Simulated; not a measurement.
# V_Sn (−3) in a 72-atom cell of SnO2 (P4_2/mnm)

Aim: the structure, spin and electronic states of V_Sn in SnO2 (P4_2/mnm) with charge −3. The model is a cell of 72 host atoms with 1 Sn taken out.

Calculated with an electronic-structure code; plane-wave PAW DFT, r2SCAN and PBEsol; relaxation and single points of a defect supercell at fixed charge in a uniform background.

**1. Starting point**

The cell holds 71 atoms: 23 Sn and 48 O. Its edges and angles: a = 9.516 Å, b = 9.516 Å, c = 9.602 Å, α = 90.0°, β = 90.0°, γ = 90.0°. It derives from SnO2 (space group P4_2/mnm). Nearest the centre at fractional (0.500, 0.500, 0.667): O70 at 2.06 Å, O18 at 2.06 Å, O45 at 2.07 Å, O28 at 2.07 Å, O51 at 2.07 Å, O34 at 2.07 Å, Sn62 at 3.20 Å, Sn56 at 3.20 Å. The cell carries charge −3.

Known beforehand: the electronic dielectric constant, (4.60, 4.60, 4.91), and the static one, (13.48, 13.48, 10.42), from a response run on this crystal (DFPT, PBEsol) at that run's own cell.

The cell's shortest repeat is 9.5 Å.

Spin is on, and the cell's moment is fixed at 1 μB.

**2. Geometry, r2SCAN**

Each atom starts 0.05 Å or so off its site in a random direction: a symmetric start keeps its symmetry, and would miss off-centre moves and Jahn–Teller distortions. Forces are taken at one point at (¼, ¼, ¼). The cell holds 3 electrons more than the neutral one, with a uniform background that keeps it neutral on the whole. The electron count is odd, so at least one spin is unpaired; this run locks the moment at 1 μB.

File qm3_M1.relax/input.yaml:

```yaml
crystal:
  lattice:
    - [9.51550307, 0.0, 0.0]
    - [0.0, 9.51550307, 0.0]
    - [0.0, 0.0, 9.60204439]
  atoms:
    - { symbol: Sn, position: [0.25, 0.25, 0.16666667] }
    - { symbol: Sn, position: [0.0, 0.0, 0.0] }
    - { symbol: O, position: [0.09702862, 0.40297138, 0.16666667] }
    - { symbol: O, position: [0.40297138, 0.09702862, 0.16666667] }
    - { symbol: O, position: [0.15297138, 0.15297138, 0.0] }
    - { symbol: O, position: [0.34702862, 0.34702862, 0.0] }
    - { symbol: Sn, position: [0.25, 0.25, 0.5] }
    - { symbol: Sn, position: [0.0, 0.0, 0.33333333] }
    - { symbol: O, position: [0.09702862, 0.40297138, 0.5] }
    - { symbol: O, position: [0.40297138, 0.09702862, 0.5] }
    - { symbol: O, position: [0.15297138, 0.15297138, 0.33333333] }
    - { symbol: O, position: [0.34702862, 0.34702862, 0.33333333] }
    - { symbol: Sn, position: [0.25, 0.25, 0.83333333] }
    - { symbol: Sn, position: [0.0, 0.0, 0.66666667] }
    - { symbol: O, position: [0.09702862, 0.40297138, 0.83333333] }
    - { symbol: O, position: [0.40297138, 0.09702862, 0.83333333] }
    - { symbol: O, position: [0.15297138, 0.15297138, 0.66666667] }
    - { symbol: O, position: [0.34702862, 0.34702862, 0.66666667] }
    - { symbol: Sn, position: [0.25, 0.75, 0.16666667] }
    - { symbol: Sn, position: [0.0, 0.5, 0.0] }
    - { symbol: O, position: [0.09702862, 0.90297138, 0.16666667] }
    - { symbol: O, position: [0.40297138, 0.59702862, 0.16666667] }
    - { symbol: O, position: [0.15297138, 0.65297138, 0.0] }
    - { symbol: O, position: [0.34702862, 0.84702862, 0.0] }
    - { symbol: Sn, position: [0.25, 0.75, 0.5] }
    - { symbol: Sn, position: [0.0, 0.5, 0.33333333] }
    - { symbol: O, position: [0.09702862, 0.90297138, 0.5] }
    - { symbol: O, position: [0.40297138, 0.59702862, 0.5] }
    - { symbol: O, position: [0.15297138, 0.65297138, 0.33333333] }
    - { symbol: O, position: [0.34702862, 0.84702862, 0.33333333] }
    - { symbol: Sn, position: [0.25, 0.75, 0.83333333] }
    - { symbol: Sn, position: [0.0, 0.5, 0.66666667] }
    - { symbol: O, position: [0.09702862, 0.90297138, 0.83333333] }
    - { symbol: O, position: [0.40297138, 0.59702862, 0.83333333] }
    - { symbol: O, position: [0.15297138, 0.65297138, 0.66666667] }
    - { symbol: O, position: [0.34702862, 0.84702862, 0.66666667] }
    - { symbol: Sn, position: [0.75, 0.25, 0.16666667] }
    - { symbol: Sn, position: [0.5, 0.0, 0.0] }
    - { symbol: O, position: [0.59702862, 0.40297138, 0.16666667] }
    - { symbol: O, position: [0.90297138, 0.09702862, 0.16666667] }
    - { symbol: O, position: [0.65297138, 0.15297138, 0.0] }
    - { symbol: O, position: [0.84702862, 0.34702862, 0.0] }
    - { symbol: Sn, position: [0.75, 0.25, 0.5] }
    - { symbol: Sn, position: [0.5, 0.0, 0.33333333] }
    - { symbol: O, position: [0.59702862, 0.40297138, 0.5] }
    - { symbol: O, position: [0.90297138, 0.09702862, 0.5] }
    - { symbol: O, position: [0.65297138, 0.15297138, 0.33333333] }
    - { symbol: O, position: [0.84702862, 0.34702862, 0.33333333] }
    - { symbol: Sn, position: [0.75, 0.25, 0.83333333] }
    - { symbol: Sn, position: [0.5, 0.0, 0.66666667] }
    - { symbol: O, position: [0.59702862, 0.40297138, 0.83333333] }
    - { symbol: O, position: [0.90297138, 0.09702862, 0.83333333] }
    - { symbol: O, position: [0.65297138, 0.15297138, 0.66666667] }
    - { symbol: O, position: [0.84702862, 0.34702862, 0.66666667] }
    - { symbol: Sn, position: [0.75, 0.75, 0.16666667] }
    - { symbol: Sn, position: [0.5, 0.5, 0.0] }
    - { symbol: O, position: [0.59702862, 0.90297138, 0.16666667] }
    - { symbol: O, position: [0.90297138, 0.59702862, 0.16666667] }
    - { symbol: O, position: [0.65297138, 0.65297138, 0.0] }
    - { symbol: O, position: [0.84702862, 0.84702862, 0.0] }
    - { symbol: Sn, position: [0.75, 0.75, 0.5] }
    - { symbol: Sn, position: [0.5, 0.5, 0.33333333] }
    - { symbol: O, position: [0.59702862, 0.90297138, 0.5] }
    - { symbol: O, position: [0.90297138, 0.59702862, 0.5] }
    - { symbol: O, position: [0.65297138, 0.65297138, 0.33333333] }
    - { symbol: O, position: [0.84702862, 0.84702862, 0.33333333] }
    - { symbol: Sn, position: [0.75, 0.75, 0.83333333] }
    - { symbol: O, position: [0.59702862, 0.90297138, 0.83333333] }
    - { symbol: O, position: [0.90297138, 0.59702862, 0.83333333] }
    - { symbol: O, position: [0.65297138, 0.65297138, 0.66666667] }
    - { symbol: O, position: [0.84702862, 0.84702862, 0.66666667] }
  host:
    repeats: [2, 2, 3]
    atoms:
      - { symbol: Sn, position: [0.5, 0.5, 0.5] }
      - { symbol: Sn, position: [0.0, 0.0, 0.0] }
      - { symbol: O, position: [0.19405723, 0.80594277, 0.5] }
      - { symbol: O, position: [0.80594277, 0.19405723, 0.5] }
      - { symbol: O, position: [0.30594277, 0.30594277, 0.0] }
      - { symbol: O, position: [0.69405723, 0.69405723, 0.0] }
total_charge: -3
basis:
  ecutwfc: 500
  xc_grid: 2
hamiltonian:
  xc: r2scan
  pseudopotentials: { kind: paw, paw: { folder: soft_1 } }
kpoints:
  mp_grid: { grid: [1, 1, 1], shift: [0.25, 0.25, 0.25] }
magnetization:
  spin_polarized: true
  initial_magnetization: 1
  spin_locking: { lock_magnetization: hard }
scf:
  occupations: { method: fixed }
  max_iter: 80
output:
  forces: true
  charged_corrections:
    epsilon: [4.6, 4.6, 4.91]
    static_epsilon: [13.48, 13.48, 10.42]
    defect_position: [0.5, 0.5, 0.666667]
relax:
  f_tol: 0.02
  max_steps: 80
  random_displacement: { amplitude: 0.05, seed: 7225 }
checkpoint:
  write: "../qm3_M1.relax.run"
  compress: false
  write_wavefunctions: true
  write_every: 100000
```

The run is started by

```console
$ dft run input.yaml --threads 8 --pin off --max-ram 15073MiB --backend cpu --events-out ev --progress --plain --runs-dir out
```

Numbers of over 12 decimals in the logs are rounded to 6 here.

Output:

```text
[... repeated set-up lines and file paths are left out, and long positions are rounded to six places ...]
Warning: This run holds its total moment fixed (magnetization.spin_locking.lock_magnetization: hard) and mixes its density by anderson or broyden (scf.mixing.algorithm, typed or taken by auto). [...]
Engine: dft, aarch64-unknown-linux-gnu
Pseudopotentials: kind: paw
Pseudopotential: Sn, paw, valence charge 14, recommended cutoff 500 eV (meta_gga), soft_1/Sn.paw
Pseudopotential: O, paw, valence charge 6, recommended cutoff 500 eV (meta_gga), soft_1/O.paw
Functional definition: r2SCAN
  parameter k0 = 0.174
  parameter k1 = 0.065
  parameter a1 = 4.9479
  exchange = r2scan_x(k0 = k0, k1 = k1, a1 = a1)
  correlation = r2scan_c
Crystal: 71 atoms, lattice volume = 869.415 Å³
Basis set: ecut = 500 eV, 22119 PW (Γ), exchange–correlation on 144×144×144 points (8 copies of the dense FFT grid, shifted against one another)
Bands: 378, of which v1, the nominal top of the filled ones, is band 307 counted from 1 (306 counted from 0)
Symmetry: 1 space group operations
k-points: 1
Non-local potential: Sn, projectors of the file, l = 0: 2, l = 1: 2, l = 2: 2, l = 3: 1
Non-local potential: O, projectors of the file, l = 0: 2, l = 1: 2, l = 2: 1
PAW form: soft (Blöchl's): semilocal exchange-correlation on the pseudo side does not see the compensation charge
PAW frozen core: Sn, regenerated for the run's functional (the file was generated under x = pbe(κ = 0.804, μ = 0.219515), c = pbe(β = 0.066725))
PAW frozen core: O, regenerated for the run's functional (the file was generated under x = pbe(κ = 0.804, μ = 0.219515), c = pbe(β = 0.066725))
PAW one-centre angular grid: Sn, 590 points (default); XC on 160 Gauss nodes
PAW one-centre angular grid: O, 302 points (default); XC on 160 Gauss nodes
Initial density: superposition of atomic densities (chi_scale 0.1, normalization cell, long waves kept (reshape's long-wave potential 0.45 eV rms))
Starting moments: Σ|m| = 1 μB on 71 of 71 sites
Initial wavefunctions: pseudopotential atomic-orbital guess
Functional: x = r2scan, c = r2scan; τ floored in thin density (d = 2e-4 eV/Å³)
SCF iter   1: F=—  HF=-166148.398330 eV  |F-HF|=—  |Δ(HF+E_count)|=         —  Δρ=3.93e-2 (↑3.74e-2 ↓3.93e-2)  dr2=4.03e1  dr2_τ=1.47e0  dr2_m=3.96e-1  M=1.000 μB ∫|m|=1.091 μB  β_m=1.20  ethr=3.10e-3  ⟨swp⟩=4.0  Hψ=2432  notcnv=0  defer=136
preconditioner: auto → Resta (q_TF=auto, 2.574 Å⁻¹)  ε∞=3.3  [insulator: Δε(μ)=0.230 eV  Ē_g=20.759 eV  n_scr=250 (ndim 8)  ℏωp=31.2 eV  f_vac=0.004  ε∞_Penn≈3.3]
spin=Collinear: Resta preconditioning applied to the charge; magnetization (m = ρ↑ − ρ↓) channel mixes plain (no charge-response kernel on spin).
SCF iter   2: F=—  HF=-166147.476869 eV  |F-HF|=—  |Δ(HF+E_count)|=   9.21e-1  Δρ=2.52e-2 (↑2.52e-2 ↓2.51e-2)  dr2=1.54e1  dr2_τ=1.25e-1  dr2_m=1.95e-2  M=1.000 μB ∫|m|=1.175 μB  β_m=1.20  ethr=3.10e-3  ⟨swp⟩=2.0  Hψ=1125  notcnv=0  defer=137  κ⁻¹=1.0e0(r=1)
SCF iter   3: F=—  HF=-166148.808255 eV  |F-HF|=—  |Δ(HF+E_count)|=    1.33e0  Δρ=2.02e-2 (↑1.37e-2 ↓2.02e-2)  dr2=6.24e0  dr2_τ=9.65e-2  dr2_m=4.11e-1  M=1.000 μB ∫|m|=1.262 μB  β_m=1.20  ethr=2.52e-3  ⟨swp⟩=2.5  Hψ=967  notcnv=0  defer=137  κ⁻¹=1.7e-1(r=2)
SCF iter   4: F=—  HF=-166148.886192 eV  |F-HF|=—  |Δ(HF+E_count)|=   7.79e-2  Δρ=1.18e-2 (↑1.13e-2 ↓1.18e-2)  dr2=2.53e0  dr2_τ=3.96e-2  dr2_m=2.89e-2  M=1.000 μB ∫|m|=1.206 μB  β_m=1.20  ethr=1.02e-3  ⟨swp⟩=2.0  Hψ=1123  notcnv=0  defer=138  κ⁻¹=7.6e-2(r=3)
SCF iter   5: F=—  HF=-166149.308845 eV  |F-HF|=—  |Δ(HF+E_count)|=   4.23e-1  Δρ=1.49e-2 (↑6.05e-3 ↓1.49e-2)  dr2=2.78e0  dr2_τ=6.30e-2  dr2_m=4.04e-1  M=1.000 μB ∫|m|=1.263 μB  β_m=1.20  ethr=4.14e-4  ⟨swp⟩=2.0  Hψ=919  notcnv=0  defer=139  κ⁻¹=3.9e-2(r=4)
SCF iter   6: F=—  HF=-166149.327883 eV  |F-HF|=—  |Δ(HF+E_count)|=   1.90e-2  Δρ=8.16e-3 (↑4.04e-3 ↓8.16e-3)  dr2=8.95e-1  dr2_τ=1.79e-2  dr2_m=1.01e-1  M=1.000 μB ∫|m|=1.226 μB  β_m=1.20  ethr=4.14e-4  ⟨swp⟩=2.0  Hψ=888  notcnv=0  defer=138  κ⁻¹=6.9e-3(r=5)
SCF iter   7: F=—  HF=-166149.372100 eV  |F-HF|=—  |Δ(HF+E_count)|=   4.42e-2  Δρ=7.83e-3 (↑1.95e-3 ↓7.83e-3)  dr2=7.70e-1  dr2_τ=1.52e-2  dr2_m=1.16e-1  M=1.000 μB ∫|m|=1.227 μB  β_m=1.20  ethr=1.46e-4  ⟨swp⟩=2.5  Hψ=1038  notcnv=0  defer=139  κ⁻¹=2.9e-3(r=6)
SCF iter   8: F=—  HF=-166149.363967 eV  |F-HF|=—  |Δ(HF+E_count)|=   8.13e-3  Δρ=2.72e-3 (↑9.43e-4 ↓2.72e-3)  dr2=1.00e-1  dr2_τ=1.99e-3  dr2_m=1.30e-2  M=1.000 μB ∫|m|=1.213 μB  β_m=1.20  ethr=1.26e-4  ⟨swp⟩=2.0  Hψ=888  notcnv=0  defer=139  κ⁻¹=2.4e-3(r=7)
SCF iter   9: F=—  HF=-166149.367118 eV  |F-HF|=—  |Δ(HF+E_count)|=   3.15e-3  Δρ=1.17e-3 (↑6.60e-4 ↓1.17e-3)  dr2=2.15e-2  dr2_τ=3.79e-4  dr2_m=1.62e-3  M=1.000 μB ∫|m|=1.216 μB  β_m=1.20  ethr=1.64e-5  ⟨swp⟩=2.0  Hψ=788  notcnv=0  defer=139  κ⁻¹=1.8e-4(r=8)
SCF iter  10: F=—  HF=-166149.370473 eV  |F-HF|=—  |Δ(HF+E_count)|=   3.36e-3  Δρ=6.24e-4 (↑3.82e-4 ↓6.24e-4)  dr2=5.26e-3  dr2_τ=1.26e-4  dr2_m=5.05e-4  M=1.000 μB ∫|m|=1.217 μB  β_m=1.20  ethr=3.51e-6  ⟨swp⟩=2.0  Hψ=789  notcnv=0  defer=139  κ⁻¹=7.4e-5(r=8)
[...]
relax step   7: F+E_penalty+E_count = -166152.31882639 eV  Δ(F+E_penalty+E_count) = -9.993e-4 eV  max|allowed force component| = 1.082e-2 eV/Å  Δτ_max = 0.0064 Å  (16 SCF iters, accepted)
NSCF: frozen V_eff on 1 k-points
the band table was solved once a step of the walk had ended and its energy, with any forces and stress, was formed, with the checks that follow a solve (3341 applications of the Hamiltonian). They found nothing against the state; [...]
iter 1 solved again at ethr=1.00e-12 eV; its pass at ethr=3.10e-3 eV (dr2=1.84e-9 eV) is discarded
SCF iter   1: F=—  HF=-166152.318826 eV  |F-HF|=—  |Δ(HF+E_count)|=         —  Δρ=3.30e-7 (↑2.21e-7 ↓3.30e-7)  dr2=1.74e-9  dr2_τ=4.30e-11  dr2_m=2.48e-10  M=1.000 μB ∫|m|=1.165 μB  β_m=1.20  ethr=1.00e-12  ⟨swp⟩=2.0  Hψ=2696  notcnv=0
SCF iter   2: F=-166152.318826 eV  HF=-166152.318826 eV  |F-HF|=0.00e0  |Δ(HF+E_count)|=  2.91e-10  Δρ=2.14e-7 (↑1.45e-7 ↓2.14e-7)  dr2=9.45e-10  dr2_τ=1.39e-11  dr2_m=6.91e-11  M=1.000 μB ∫|m|=1.165 μB  ethr=1.00e-12  ⟨swp⟩=2.0  Hψ=1096  notcnv=0
SCF 8 converged in 2 iterations: F = -166152.318826 eV  dr2 = 9.45e-10
NSCF: frozen V_eff on 1 k-points
the band table was solved once a step of the walk had ended and its energy, with any forces and stress, was formed, with the checks that follow a solve (2464 applications of the Hamiltonian). They found nothing against the state; [...]
SCF converged after 2 iterations
Stability not checked: this state was not tested for a lower state beside it, because the mixer in use, unlike msr1, does not test its closes by its own steps (another_mixer; see scf.mixing.algorithm and scf.lower_state_search)
Magnetization: 1.0000 μB (307.0000 up, 306.0000 down)
Absolute magnetization: 1.1687 μB (∫|ρ↑−ρ↓|, with the PAW one-centre terms)
Spin contamination: 0.0041 ħ² per cell (⟨S²⟩ above its minimum at these occupations)
Per-site moments (μB) at R_I (Å): [(-0.000340958, 0.843380), (-6.762528714906637e-5, 0.849682), (0.00225125, 0.848790), [... 68 left out ...]
Free energy (F): -166152.318826 eV
Harris-Foulkes:  -166152.318826 eV  (|F-HF|=0.00e0)
Internal energy: -166152.318826 eV  (E = F + TS)
E sigma→0 (E₀):  -166152.318826 eV
Fermi energy:    8.815806 (↑ 8.590197, ↓ 8.815806) eV
--- Per-component energies (eV) ---
  E_band       = -2116.992090
  E_kinetic    = 12123.379928
  E_local      = -39121.686785  (includes V_loc(G=0)·N_el)
  E_nonlocal   = 5840.473942
  E_hartree    = 17741.690342
  E_xc         = -6066.705083
  E_vxc        = -6866.615081  (∫ρ·V_xc dr)
  E_paw        = -109123.527392  (= ΣΔE_a)
  E_vpaw       = -10008.187963  (= ΣTr[D̂ρ^β])
  E_aug_tail   = 0.014787  (compensation charges beyond the density's cutoff)
  E_vtau       = 432.248265  (kinetic-family band-sum trace: ∫τ·v_τ [+ j·A + Jᵃ·Aᵃ] dr)
  E_ewald      = -47561.337780
  E_core_change = 15.379213  (= ΣΔE_core)
  E_smearing   = -0.000000  (= −TS)
  E_closure    = -0.000000  (closes the sum)
  E_deformation_potential = -51.448781  (in the stress; not in F)
  Σ components = -166152.318826   (vs F -166152.318826, Δ=0.00e0)
--- Forces (eV/Å), atoms counted from 1 ---
  atom   1  Sn    -0.00187562     0.00154922    -0.00238670
  atom   2  Sn    -0.00230070    -0.00187524    -0.00431611
  [... 15 atoms left out ...]
  atom  18  O      0.00182613     0.00334989    -0.00348076
  [... 9 atoms left out ...]
  atom  28  O     -0.00312420     0.00403109     0.00160426
  [... 5 atoms left out ...]
  atom  34  O     -0.00342325     0.00297764    -0.00126338
  atom  35  O      0.00009079    -0.00454559    -0.00071619
  [... 9 atoms left out ...]
  atom  45  O     -0.00125832     0.00487369     0.00546431
  [... 5 atoms left out ...]
  atom  51  O     -0.00101298     0.00217030    -0.00394631
  [... 1 atom left out ...]
  atom  53  O     -0.00363239     0.00157063    -0.00212987
  [... 2 atoms left out ...]
  atom  56  Sn     0.00731937    -0.00564716    -0.00418546
  [... 5 atoms left out ...]
  atom  62  Sn     0.00702153    -0.00309159    -0.00442149
  [... 7 atoms left out ...]
  atom  70  O     -0.00748670    -0.01049097     0.00028089
  [... 1 atom left out ...]
  max |Σ_I F_I| component: 3.60e-4 eV/Å
--- Charged-cell corrections in eV (Makov–Payne, q = -3.000 e, ε = [13.480, 13.480, 10.420]) ---
  F (periodic)     = -166152.318826  (uncorrected; the corrections below are reported, never added to it)
  E_corr1          = +1.546915  (monopole, q²α_M/2ε̄L, of the cell on which ε is isotropic)
  F Makov-Payne    = -166150.771911  (F + E_corr1; no measured alignment; for a localised charge, not one spread in a band: unchecked)
  no potential alignment in this run, which stands beside a crystal: run the host's input off dft write-host-input, and read the two finished runs by dft place-levels (neither reads a slab, a wire or a sheet, whose cell leaves a vacuum)
--- Band table (eV) ---
  k-point 0 ↑: bands = ["-13.4387", "-13.3725", "-13.2719", "-13.2592", [... 370 left out ...] "20.4232", "20.5146", "20.5724", "20.6418"]
  k-point 0 ↓: bands = ["-13.4379", "-13.3710", "-13.2705", "-13.2584", [... 370 left out ...] "20.4309", "20.5284", "20.5785", "20.6486"]
--- Relaxed structure (7 steps of the walk, 6 accepted, 0 SCFs on fresh bases) ---
  F+E_penalty+E_count = -166152.31882639 eV   max|allowed force component| = 1.082e-2 eV/Å
  atoms:
    - { symbol: Sn, position: [0.249373, 0.248979, 0.166668] }
    - { symbol: Sn, position: [0.000175, -0.000248, -0.000417] }
    [... 15 atoms left out ...]
    - { symbol: O, position: [0.344274, 0.343853, 0.665766] }
    [... 9 atoms left out ...]
    - { symbol: O, position: [0.398276, 0.603948, 0.487046] }
    [... 5 atoms left out ...]
    - { symbol: O, position: [0.395332, 0.601059, 0.846460] }
    - { symbol: O, position: [0.147489, 0.656503, 0.666772] }
    [... 9 atoms left out ...]
    - { symbol: O, position: [0.604394, 0.397776, 0.486900] }
    [... 5 atoms left out ...]
    - { symbol: O, position: [0.601445, 0.394826, 0.846572] }
    [... 1 atom left out ...]
    - { symbol: O, position: [0.656915, 0.147081, 0.666775] }
    [... 2 atoms left out ...]
    - { symbol: Sn, position: [0.500077, 0.499768, -0.006838] }
    [... 5 atoms left out ...]
    - { symbol: Sn, position: [0.499633, 0.499285, 0.340385] }
    [... 7 atoms left out ...]
    - { symbol: O, position: [0.655597, 0.655289, 0.667820] }
    [... 1 atom left out ...]
```

Wall time 5.1 min (8 threads of Arm Neoverse V2, shared host); peak memory 4.9 GiB.

Step by step:

```csv
step,energy less that of the first step (eV),largest force component (eV/Å)
1,0.0000,3.0472
2,-2.5381,0.8228
3,-2.9183,0.1549
4,-2.9320,0.1268
5,-2.8974,0.1871
6,-2.9447,0.0324
7,-2.9457,0.0108
```

Relaxation step 5 was tried and not accepted.

The atoms that moved most (Å, from the sites as typed, ahead of the random displacement, the mean shift of all atoms taken out):

```csv
atom,dx,dy,dz,length
O51,0.043,-0.073,0.126,0.152
O45,0.071,-0.045,-0.127,0.152
O34,-0.072,0.043,0.125,0.151
O28,-0.044,0.071,-0.125,0.150
O47,0.045,-0.068,-0.026,0.086
O29,-0.068,0.045,-0.026,0.086
O24,-0.045,0.068,0.026,0.085
O42,0.068,-0.045,0.025,0.085
```

The largest force component ends at 0.0108 eV/Å, within the tolerance of 0.02 eV/Å. The energy fell by 2.95 eV, counted from the randomly displaced start.

Neighbours of the ideal centre at the end:

```csv
atom,distance (Å)
O70,2.092
O18,2.098
O28,2.211
O34,2.213
O45,2.216
O51,2.218
Sn62,3.133
Sn56,3.135
```

[end of part 1 of 2]

[Logs are printed without paths, hosts, clocks, repeated set-up lines and the standing remarks that a program may print on its own settings, such as how far it seeks lower states.]

[Hosts, paths, dates, database ids (printed as entryN), source tags and the programs' standing remarks are cut or masked in the printed files.]

[A defect's name tells the site on which it was built; relaxed atoms can leave that site.]

[For some hosts the program warned that the k-mesh of the response run may be too coarse for force constants and the static dielectric constant; such warnings are not shown here.]
